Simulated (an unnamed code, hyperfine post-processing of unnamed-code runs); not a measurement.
# Muon sites in LaSF

Aim: the sites at which an implanted muon comes to rest in LaSF, and what a muon-spin experiment would see there. The muon is a hydrogen atom in the runs.

Program: the unnamed code. Level of theory: DFT, PBE, plane-wave PAW, PAW set soft_1, spin-polarised where the cell is neutral, scalar-relativistic. Results are calculated unless marked as measured.

Report form: the programs' logs are mostly left out.

## (1) Starting point

The cell holds 25 atoms: 8 La, 8 S, 8 F and 1 H. Cell: a = 8.088 Å, b = 8.088 Å, c = 9.042 Å, α = 116.6°, β = 116.6°, γ = 90.0°. It derives from LaSF. Nearest the centre at fractional (-0.002, -0.005, 0.503): H25 at 0.00 Å, S11 at 2.23 Å, S14 at 2.26 Å, S9 at 2.32 Å, S13 at 2.32 Å, La6 at 2.73 Å, La3 at 2.75 Å, La5 at 2.78 Å. The cell carries charge +1.

## (2) Start at (-0.002, -0.005, 0.503), cell charge +1

The muon is put into a void, 2.23 Å from the nearest atom. The cell has one electron fewer, as for a bare positive muon.

Input file input.yaml:

```yaml
crystal:
  lattice:
    - [0.0, -8.0876, 0.0]
    - [-8.0876, 0.0, 0.0]
    - [4.0438, 4.0438, -7.0041]
  atoms:
    - { symbol: La, position: [0.865025, 0.115025, 0.23005] }
    - { symbol: La, position: [0.365025, 0.115025, 0.23005] }
    - { symbol: La, position: [0.865025, 0.615025, 0.23005] }
    - { symbol: La, position: [0.365025, 0.615025, 0.23005] }
    - { symbol: La, position: [0.384975, 0.134975, 0.76995] }
    - { symbol: La, position: [0.884975, 0.134975, 0.76995] }
    - { symbol: La, position: [0.384975, 0.634975, 0.76995] }
    - { symbol: La, position: [0.884975, 0.634975, 0.76995] }
[... 13 atom lines left out ...]
    - { symbol: F, position: [0.0, 0.5, 0.0] }
    - { symbol: F, position: [0.5, 0.0, 0.0] }
    - { symbol: F, position: [0.0, 0.0, 0.0] }
    - { symbol: H, position: [-0.00228, -0.00475, 0.50286] }
total_charge: 1
kpoints:
  mp_grid: { grid: [2, 2, 2] }
scf:
  lower_state_search: "off"
  occupations: { method: fermi_dirac, width: 0.02 }
hamiltonian:
  xc: pbe
  pseudopotentials: { kind: paw, paw: { folder: soft_1 } }
output:
  forces: true
# [... lines on directions and stored grids left out ...]
relax:
  f_tol: 0.03
  max_steps: 35
```

The run is started by

```console
$ dft run input.yaml --threads 4 --pin off --max-ram 8192MiB --backend cpu --events-out ev --progress --plain --runs-dir out
```

Wall time 1.9 min (4 threads of Arm Neoverse V1, shared host); peak memory 1.7 GiB; 7.5 min of CPU time.

Relaxation path:

| step | energy less that of the first step (eV) | largest force component (eV/Å) |
| --- | --- | --- |
| 1 | 0.0000 | 0.7598 |
| 2 | 0.4456 | 1.7533 |
| 3 | -0.2471 | 0.3395 |
| 4 | -0.3138 | 0.6020 |
| 5 | -0.4611 | 1.0487 |
| 6 | -0.7574 | 1.1800 |
| 7 | -0.9870 | 0.5840 |
| 8 | -1.1393 | 0.3690 |
| 9 | -1.2199 | 0.1890 |
| 10 | -1.2633 | 0.0963 |
| 11 | -1.2812 | 0.0507 |
| 12 | -1.2817 | 0.0161 |

Relaxation step 2 was tried and not accepted.

The atoms that moved most (Å):

| atom | dx | dy | dz | length |
| --- | --- | --- | --- | --- |
| H25 | 1.029 | 0.835 | -0.059 | 1.326 |
| La3 | -0.007 | -0.071 | 0.138 | 0.156 |
| La6 | -0.084 | 0.007 | -0.108 | 0.137 |
| S11 | -0.119 | 0.041 | 0.039 | 0.131 |
| S14 | 0.030 | -0.107 | -0.058 | 0.125 |
| F19 | -0.089 | -0.061 | 0.026 | 0.111 |
| La5 | -0.065 | -0.039 | 0.017 | 0.078 |
| F22 | -0.057 | -0.048 | 0.006 | 0.074 |

Final coordinates:

```xyz
25
Lattice="0.0000 -8.0876 0.0000 -8.0876 0.0000 0.0000 4.0438 4.0438 -7.0041" Properties=species:S:1:pos:R:3 pbc="T T T"
La   -0.0316   -6.1133   -1.6439
La   -0.0535   -2.0463   -1.6232
La   -4.0504   -6.1367   -1.4730
La   -4.0742   -2.0680   -1.6440
La    1.9570   -0.0394   -5.3757
La    1.9376   -4.0370   -5.5005
La   -2.0381   -0.0615   -5.3732
La   -2.0604   -4.0565   -5.3755
S    -0.0402    1.9954   -4.5582
S    -0.0408   -2.0588   -4.5506
S    -4.1626    2.0629   -4.5167
S    -4.0949   -2.0593   -4.5584
S    -6.0887   -0.0304   -2.4512
S    -6.0360   -4.1510   -2.5062
S    -2.0713   -0.0284   -2.4523
S    -2.0694   -4.0985   -2.4511
F    -2.0564   -2.0525   -0.0108
F    -2.0519   -6.0865    0.0062
F    -6.1552   -2.0830    0.0261
F    -6.1011   -6.0914    0.0182
F    -4.0955   -4.0860    0.0186
F    -4.1006   -0.0476    0.0062
F    -0.0167   -4.0318    0.0261
F    -0.0469   -0.0430   -0.0109
H     3.1005    2.8873   -3.5810
```

Nearest to the muon at the end: S 1.50 Å, S 1.83 Å, La 2.49 Å, La 2.53 Å, S 3.32 Å, S 3.32 Å. The second moment of the nuclear dipoles gives a zero-field width Δ of 0.139 μs⁻¹.

## (3) Start at (-0.002, -0.005, 0.503), neutral cell

The muon is put into a void, 2.23 Å from the nearest atom. The cell keeps the electron, as for muonium.

Edit input.yaml of step 2 so:

```diff
@@ -30,4 +30,5 @@
     - { symbol: F, position: [0.0, 0.0, 0.0] }
-    - { symbol: H, position: [-0.00228, -0.00475, 0.50286] }
-total_charge: 1
+    - { symbol: H, position: [-0.00228, -0.00475, 0.50286], spin: 0.8 }
+magnetization:
+  spin_polarized: true
 kpoints:
```

It took 5.2 min on 4 threads; peak memory 1.9 GiB.

The steps of the relaxation:

| step | energy less that of the first step (eV) | largest force component (eV/Å) |
| --- | --- | --- |
| 1 | 0.0000 | 0.2644 |
| 2 | 0.1001 | 0.5996 |
| 3 | -0.0379 | 0.0606 |
| 4 | -0.0418 | 0.0924 |
| 5 | -0.0655 | 0.2399 |
| 6 | -0.1540 | 0.4166 |
| 7 | -0.2303 | 0.2472 |
| 8 | -0.3104 | 0.3177 |
| 9 | -0.3759 | 0.2518 |
| 10 | -0.3652 | 1.0512 |
| 11 | -0.4153 | 0.1583 |
| 12 | -0.4229 | 0.0548 |
| 13 | -0.4239 | 0.0266 |

Relaxation steps 2, 10 were tried and not accepted.

The atoms that moved most (Å):

| atom | dx | dy | dz | length |
| --- | --- | --- | --- | --- |
| H25 | 0.528 | -0.029 | -0.746 | 0.914 |
| S11 | 0.054 | 0.001 | 0.107 | 0.119 |
| La3 | -0.011 | 0.001 | 0.102 | 0.102 |
| S9 | -0.057 | 0.001 | 0.034 | 0.066 |
| La8 | -0.017 | 0.019 | 0.058 | 0.064 |
| La7 | -0.017 | -0.017 | 0.058 | 0.063 |
| La6 | -0.048 | 0.018 | 0.033 | 0.061 |
| La5 | -0.048 | -0.016 | 0.033 | 0.060 |

The relaxed structure:

```
La S F H
1.0
     0.00000   -8.08760    0.00000
    -8.08760    0.00000    0.00000
     4.04380    4.04380   -7.00410
La S F H
8 8 8 1
Direct
  0.86501 0.11761 0.23033
  0.36424 0.11669 0.22874
  0.85765 0.60911 0.21556
  0.36524 0.61873 0.23082
  0.38459 0.13855 0.76525
  0.88037 0.13854 0.76529
  0.38291 0.63288 0.76166
  0.87843 0.63290 0.76164
  0.07258 0.32976 0.64552
  0.57382 0.32694 0.64793
  0.06746 0.81096 0.63518
  0.57354 0.82747 0.64744
  0.17272 0.92577 0.34863
  0.67563 0.92573 0.34866
  0.17345 0.42611 0.34493
  0.67119 0.42617 0.34492
  0.24574 0.24494 0.99174
  0.74864 0.25158 0.99758
  0.24897 0.75486 0.99821
  0.74881 0.75195 0.99793
  0.49772 0.50210 0.99644
  0.99842 0.50209 0.99645
  0.49665 0.00027 0.99634
  0.99938 0.00026 0.99631
  0.05457 0.98328 0.60938
```

Nearest to the muon at the end: S 1.51 Å, La 2.40 Å, La 2.40 Å, S 2.67 Å, F 2.74 Å, S 2.78 Å. The cell's moment is 0.00 μB: the start moment was lost and the run ended unpolarised, so it gives no muonium coupling; whether a polarised solution lies lower at this site wasn't tested.

## (4) Start at (-0.040, 0.208, 0.441), cell charge +1

The muon is put 1.48 Å from its nearest atom, a rough guess at a bonding site. The cell has one electron fewer, as for a bare positive muon.

Edit input.yaml of step 3 so:

```diff
@@ -30,5 +30,4 @@
     - { symbol: F, position: [0.0, 0.0, 0.0] }
-    - { symbol: H, position: [-0.00228, -0.00475, 0.50286], spin: 0.8 }
-magnetization:
-  spin_polarized: true
+    - { symbol: H, position: [-0.04002, 0.20833, 0.44057] }
+total_charge: 1
 kpoints:
@@ -43,3 +42,2 @@
   forces: true
-# [... lines on directions and stored grids left out ...]
 relax:
```

Elapsed: 81 s, on 4 threads; peak memory 1.7 GiB.

Step by step:

| step | energy less that of the first step (eV) | largest force component (eV/Å) |
| --- | --- | --- |
| 1 | 0.0000 | 12.2176 |
| 2 | -2.5095 | 4.7499 |
| 3 | -3.1706 | 1.2336 |
| 4 | -3.3051 | 0.3424 |
| 5 | -3.4118 | 0.4357 |
| 6 | -3.5120 | 0.6698 |
| 7 | -3.6271 | 0.4390 |
| 8 | -3.6920 | 0.1521 |
| 9 | -3.7046 | 0.1142 |
| 10 | -3.7068 | 0.0202 |
| 11 | -3.7068 | 0.0201 |

The atoms that moved most (Å):

| atom | dx | dy | dz | length |
| --- | --- | --- | --- | --- |
| H25 | 0.780 | 0.793 | -0.471 | 1.208 |
| La1 | -0.069 | -0.070 | 0.156 | 0.185 |
| S14 | -0.105 | -0.106 | -0.042 | 0.155 |
| La6 | 0.011 | 0.010 | -0.095 | 0.096 |
| La7 | -0.060 | -0.060 | 0.036 | 0.092 |
| S9 | 0.043 | 0.043 | 0.064 | 0.088 |
| F19 | 0.014 | -0.061 | 0.044 | 0.076 |
| F21 | -0.060 | 0.013 | 0.044 | 0.075 |

Nearest to the muon at the end: S 1.50 Å, S 1.82 Å, La 2.49 Å, La 2.53 Å, S 3.32 Å, S 3.32 Å. The second moment of the nuclear dipoles gives a zero-field width Δ of 0.139 μs⁻¹.

## (5) Start at (-0.104, 0.145, 0.508), neutral cell

The electron is added to the relaxed positive state, to see whether it binds there.

Input file input.yaml:

```yaml
crystal:
  lattice:
    - [0.0, -8.0876, 0.0]
    - [-8.0876, 0.0, 0.0]
    - [4.0438, 4.0438, -7.0041]
  atoms:
    - { symbol: La, position: [0.8625166666, 0.1124509882, 0.2077163015] }
    - { symbol: La, position: [0.3718898105, 0.1216341908, 0.2324489061] }
    - { symbol: La, position: [0.8717017171, 0.6218248613, 0.2324518129] }
    - { symbol: La, position: [0.3673608245, 0.6172947692, 0.2292075109] }
    - { symbol: La, position: [0.3869221413, 0.1337667445, 0.7648859509] }
    - { symbol: La, position: [0.8904774694, 0.1404117151, 0.7834448978] }
    - { symbol: La, position: [0.3898401823, 0.6397740023, 0.7647621232] }
    - { symbol: La, position: [0.8838337089, 0.6368561857, 0.7648879224] }
[... 13 atom lines left out ...]
    - { symbol: F, position: [0.0047319471, 0.5028747088, -0.0011425993] }
    - { symbol: F, position: [0.502663194, 0.0005337237, -0.0047180204] }
    - { symbol: F, position: [0.0041522263, 0.000651342, -0.0031418798] }
    - { symbol: H, position: [-0.1044888108, 0.1454475942, 0.5077805382], spin: 0.8 }
magnetization:
  spin_polarized: true
kpoints:
  mp_grid: { grid: [2, 2, 2] }
scf:
  lower_state_search: "off"
  occupations: { method: fermi_dirac, width: 0.02 }
hamiltonian:
  xc: pbe
  pseudopotentials: { kind: paw, paw: { folder: soft_1 } }
output:
  forces: true
# [... lines on directions and stored grids left out ...]
relax:
  f_tol: 0.03
  max_steps: 35
```

It took 97 s on 4 threads; peak memory 1.8 GiB; 6.3 min of CPU time.

Step by step:

| step | energy less that of the first step (eV) | largest force component (eV/Å) |
| --- | --- | --- |
| 1 | 0.0000 | 0.3467 |
| 2 | 0.1528 | 0.8484 |
| 3 | -0.0314 | 0.0304 |
| 4 | -0.0319 | 0.0111 |

Relaxation step 2 was tried and not accepted.

Forces are held to the 2 operations that the run works with; a distortion that breaks them can't arise in this run.

The atoms that moved most (Å):

| atom | dx | dy | dz | length |
| --- | --- | --- | --- | --- |
| La6 | 0.006 | 0.006 | 0.029 | 0.030 |
| La7 | 0.001 | 0.001 | 0.025 | 0.025 |
| La8 | -0.001 | 0.008 | 0.023 | 0.024 |
| La5 | 0.008 | -0.001 | 0.023 | 0.024 |
| La1 | -0.002 | -0.002 | -0.024 | 0.024 |
| La4 | -0.005 | -0.005 | -0.021 | 0.022 |
| H25 | -0.011 | -0.011 | -0.015 | 0.021 |
| La2 | -0.004 | 0.000 | -0.021 | 0.021 |

Final coordinates:

```xyz
25
Lattice="0.0000 -8.0876 0.0000 -8.0876 0.0000 0.0000 4.0438 4.0438 -7.0041" Properties=species:S:1:pos:R:3 pbc="T T T"
La   -0.0718   -6.1381   -1.4786
La   -0.0479   -2.0679   -1.6488
La   -4.0893   -6.1141   -1.6488
La   -4.0703   -2.0489   -1.6266
La    2.0189   -0.0372   -5.3343
La    2.0387   -4.0276   -5.4583
La   -2.0804   -0.0590   -5.3317
La   -2.0585   -4.0474   -5.3343
S     0.0384    2.0597   -4.4962
S    -0.0222   -2.0545   -4.5481
S    -4.0759    1.9992   -4.5481
S    -4.0777   -2.0563   -4.5409
S    -6.1184   -0.0298   -2.4257
S    -6.1661   -4.1448   -2.4861
S    -2.0480   -0.0266   -2.4264
S    -2.0512   -4.0970   -2.4257
F    -2.0637   -2.0495    0.0124
F    -2.0652   -6.0845    0.0214
F    -6.0511   -2.0809    0.0430
F    -6.1064   -6.0890    0.0287
F    -4.1023   -4.0297    0.0430
F    -4.0708   -0.0423    0.0124
F    -0.0228   -4.0850    0.0287
F    -0.0183   -0.0439    0.0214
H     0.8658    2.8872   -3.5711
```

Nearest to the muon at the end: S 1.49 Å, S 1.85 Å, La 2.48 Å, La 2.51 Å, S 3.32 Å, S 3.32 Å. The cell's moment is 0.00 μB: the start moment was lost and the run ended unpolarised, so it gives no muonium coupling; whether a polarised solution lies lower at this site wasn't tested.

## (6) The sites together

| start | cell charge | energy above the lowest of this charge (eV) | nearest atoms (Å) | A_iso (MHz) | Δ (μs⁻¹) |
| --- | --- | --- | --- | --- | --- |
| 1 | +1 | 0.00 | S 1.50, S 1.83 | - | 0.139 |
| 1 | 0 | 0.00 | S 1.51, La 2.40 | - | - |
| 2 | +1 | 0.00 | S 1.50, S 1.82 | - | 0.139 |
| 2 | 0 | 0.09 | S 1.49, S 1.85 | - | - |

## (7) Summary of results

| Item | Value |
| --- | --- |
| lowest site found, positive muon | S 1.50, S 1.83 Å; Δ 0.139 μs⁻¹ |
| lowest site found, neutral cell | S 1.51, La 2.40 Å; no coupling read |

**Reading.** The positive muon sits between S and S, at 1.50 and 1.83 Å. In zero field the polarisation of the positive muon would relax on a scale of 1/Δ = 7.2 μs. Two starts end with the same nearest neighbours, probably on sites alike in the crystal; the cell's shape and the force tolerance can still part their energies a little. Only a few starting points were tried, so a lower site may exist. The muon is held at rest: its zero-point motion, several tenths of an eV, can reorder sites and changes contact couplings. A charged cell sits in a uniform background, and the muon's images lie only 8.1 Å apart, which can shift site energies by tenths of an eV. Semilocal functionals tend to spread the electron of a neutral centre too far.

[Logs are printed without paths, hosts, clocks, repeated set-up lines and the standing remarks that a program may print on its own settings, such as how far it seeks lower states.]

[Hosts, paths, dates, database ids (printed as entryN), source tags and the programs' standing remarks are cut or masked in the printed files.]
